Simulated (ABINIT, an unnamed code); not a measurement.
# RbBH4 (F-43m): G0W0 on several meshes in ABINIT, part 2 of 2

How does the mesh move the gap of RbBH4 (F-43m)?

ABINIT 10.8.3.22 (patched build); PBEsol and many-body steps on it, plane waves. Known limits of the many-body steps: not at the basis limit; no spin-orbit coupling; coarse k mesh.

So far. Step 4 (2×2×2): The gap on the mesh goes from 5.91 eV to 8.62 eV, a correction of +2.71 eV. Step 5 (Empty states on the mesh, 4×4×4 mesh, 68 bands): On this mesh the gap is 5.909 eV.

## Step 7: 4×4×4

This step: G0W0 on PBEsol, plane waves, norm-conserving pseudopotentials.

The input, run.abi:

```
acell 3*1.0 Angstrom
rprim 
  -0.000000000000 3.453240220000 3.453240220000
  3.453240220000 -0.000000000000 3.453240220000
  3.453240220000 3.453240220000 -0.000000000000
ntypat 3
znucl 37 5 1
natom 6
typat 1 2 3 3 3 3
xred 
  0.000000000000 0.000000000000 0.000000000000
  0.500000000000 0.500000000000 0.500000000000
  0.602415200000 0.602415200000 0.602415200000
  0.192754400000 0.602415200000 0.602415200000
  0.602415200000 0.602415200000 0.192754400000
  0.602415200000 0.192754400000 0.602415200000
pp_dirpath "pseudos"
pseudos "Rb.upf, B.upf, H.upf"
ecut 34
ngkpt 4 4 4
nshiftk 1
shiftk 0 0 0
kptopt 1
chksymbreak 0
istwfk *1
occopt 1
irdwfk 1
optdriver 4
nband 62
gwcalctyp 0
ecutsigx 34
symsigma 1
nkptgw 2
kptgw 
  0.0000000000 0.0000000000 0.0000000000
  0.5000000000 0.5000000000 0.0000000000
bdgw 
  6 12
  7 10
ecuteps 4.2
irdscr 1
ppmodel 1
indata_prefix "in"
outdata_prefix "out"
tmpdata_prefix "tmp"
```

Command:

```bash
abinit run.abi > log
```

Numbers of over 12 decimals in the logs are rounded to 6 here.

What it wrote:

```text
.Version 10.8.3.22 of ABINIT. v10.8.2 released Aug 2026.

 Symmetries : space group F-4 3 m (#216); Bravais cF (face-center cubic)
[... echo of the input left out ...]
== DATASET  1 ==================================================================
-   mpi_nproc: 1, omp_nthreads: -1 (-1 if OMP is not activated)

--- !DatasetInfo
iteration_state: {dtset: 1, }
dimensions: {natom: 6, nkpt: 8, mband: 62, nsppol: 1, nspinor: 1, nspden: 1, mpw: 5297, }
cutoff_energies: {ecut:  34.0, pawecutdg:  -1.0, }
electrons: {nelect:   1.60000000E+01, charge:   0.00000000E+00, occopt:   1.00000000E+00, tsmear:   1.00000000E-02, }

 SIGMA: Calculation of the GW corrections

 Based on a program developped by R.W. Godby, V. Olevano, G. Onida, and L. Reining.
 Incorporated in ABINIT by V. Olevano, G.-M. Rignanese, and M. Torrent.
.Using double precision arithmetic ; gwpc =  8

[... cell and pseudopotentials left out ...]
--------------------------------------------------------------------------------

 ==== K-mesh for the wavefunctions ====
 Number of points in the irreducible wedge :     8
[... list of points left out ...]
 Together with 24 symmetry operations and time-reversal symmetry
 yields    64 points in the full Brillouin Zone.

 ==== Q-mesh for screening function ====
 Number of points in the irreducible wedge :     8
[... list of points left out ...]
 Together with 24 symmetry operations and time-reversal symmetry
 yields    64 points in the full Brillouin Zone.

 vcoul_init : cutoff-mode = AUXILIARY_FUNCTION
 q-points for optical limit:   1
     1)      0.000010    0.000020    0.000030
 setmesh: FFT mesh size selected  =    50x   50x   50
          total number of points  =       125000

 Number of electrons calculated from density =   16.0000; Expected =   16.0000
[...]
number of omega for Sigma on real axis              0
 max omega for Sigma on real axis  [eV]           0.00
 zcut for avoiding poles [eV]                     0.10

 EPSILON^-1 parameters (SCR file):
 dimension of the eps^-1 matrix on file            259
 dimension of the eps^-1 matrix used               259
 number of plane-waves for wavefunctions          5209
 number of bands                                    62
 number of q-points in IBZ                           8
 number of frequencies                               2
 number of real frequencies                          1
 number of imag frequencies                          1

 matrix elements of self-energy operator (all in [eV])

 Perturbative Calculation

--- !SelfEnergy_ee
iteration_state: {dtset: 1, }
kpoint     : [   0.000,    0.000,    0.000, ]
spin       : 1
KS_gap     :    6.167
QP_gap     :    9.128
Delta_QP_KS:    2.961
data: !SigmaeeData |
     Band     E0 <VxcDFT>   SigX SigC(E0)      Z dSigC/dE  Sig(E)    E-E0       E
        6  -2.776 -12.261 -16.601   2.199   0.816  -0.225 -14.008  -1.748  -4.523
        7  -2.776 -12.261 -16.601   2.199   0.816  -0.225 -14.008  -1.748  -4.523
        8  -2.776 -12.261 -16.601   2.199   0.816  -0.225 -14.008  -1.748  -4.523
[...]
--- !SelfEnergy_ee
iteration_state: {dtset: 1, }
kpoint     : [   0.500,    0.500,    0.000, ]
spin       : 1
KS_gap     :    6.018
QP_gap     :    8.961
Delta_QP_KS:    2.943
data: !SigmaeeData |
     Band     E0 <VxcDFT>   SigX SigC(E0)      Z dSigC/dE  Sig(E)    E-E0       E
[...]
9   3.133  -6.804  -2.972  -2.482   0.874  -0.144  -5.624   1.180   4.313
       10   5.481  -7.589  -3.119  -2.857   0.865  -0.156  -6.193   1.396   6.877

== END DATASET(S) ==============================================================
================================================================================

 -outvars: echo values of variables after computation  --------
           etotal      0.0000000000E+00
            nband          62
             nkpt           8
          spgroup         216
 [... the other variables as echoed above ...]

 Calculation completed.
```

Numbers from this step:

```
G0W0 gap on the points computed              : 8.836 eV
starting gap on the mesh                     : 5.909 eV
k of the valence top                         : 0, 0, 0
k of the conduction bottom                   : 0.5, 0.5, 0
Z at the valence top                         : 0.816
Z at the conduction bottom                   : 0.874
least direct G0W0 gap on the computed points : 8.961 eV
```

Against G0W0 in ABINIT (2×2×2 mesh, 62 bands, screening to 114.3 eV, Godby-Needs plasmon pole), the gap moves by +0.219 eV.

## Step 8: The runs together

```
  run   mesh  bands  screening cutoff (eV)  DFT gap (eV)  gap on the mesh (eV)  direct (eV)  ε∞ used
2×2×2  2×2×2     62                  114.3         5.909                 8.617        8.728     2.33
4×4×4  4×4×4     62                  114.3         5.909                 8.836        8.961     2.21
```

## Step 9: Summary of results

| Quantity | Value |
| --- | --- |
| 2×2×2 | 8.617 eV |
| 4×4×4 | 8.836 eV |
| known limits | not at the basis limit; no spin-orbit coupling; coarse k mesh |

4×4×4: +0.219 eV against 2×2×2. Bands and cutoff are finite, so the gap is not at the basis limit. The miss can reach some tenths of an eV and take either sign; the mesh is an error of its own. In the G0W0 runs levels were corrected at 2 k points alone, so a gap called «on the mesh» is the least over those, and an edge elsewhere would be missed. The 2×2×2 mesh is coarse for this cell, which bears on the long-range parts of exchange and screening. The many-body steps are scalar-relativistic: spin-orbit coupling is not in them.

[Paths, hosts, dates, memory and timing lines, banners, echoed tables and standing remarks are left out of the program output.]

[Logs are printed without paths, hosts, clocks, repeated set-up lines and the standing remarks that a program may print on its own settings, such as how far it seeks lower states.]

[Runs of the session that timed out or met a known fault of the program may be left out.]

[Hosts, paths, dates, database ids (printed as entryN), source tags and the programs' standing remarks are cut or masked in the printed files.]

[G0W0 gaps are taken among the corrected bands and points alone; a level outside them can change the order at an edge.]

[Where the unnamed code stands beside ABINIT at settings called matched, ABINIT's density can come from a denser mesh and the files from another edition; pairs whose starting gaps differed by over 0.03 eV were left out, so agreement reads better than it is.]
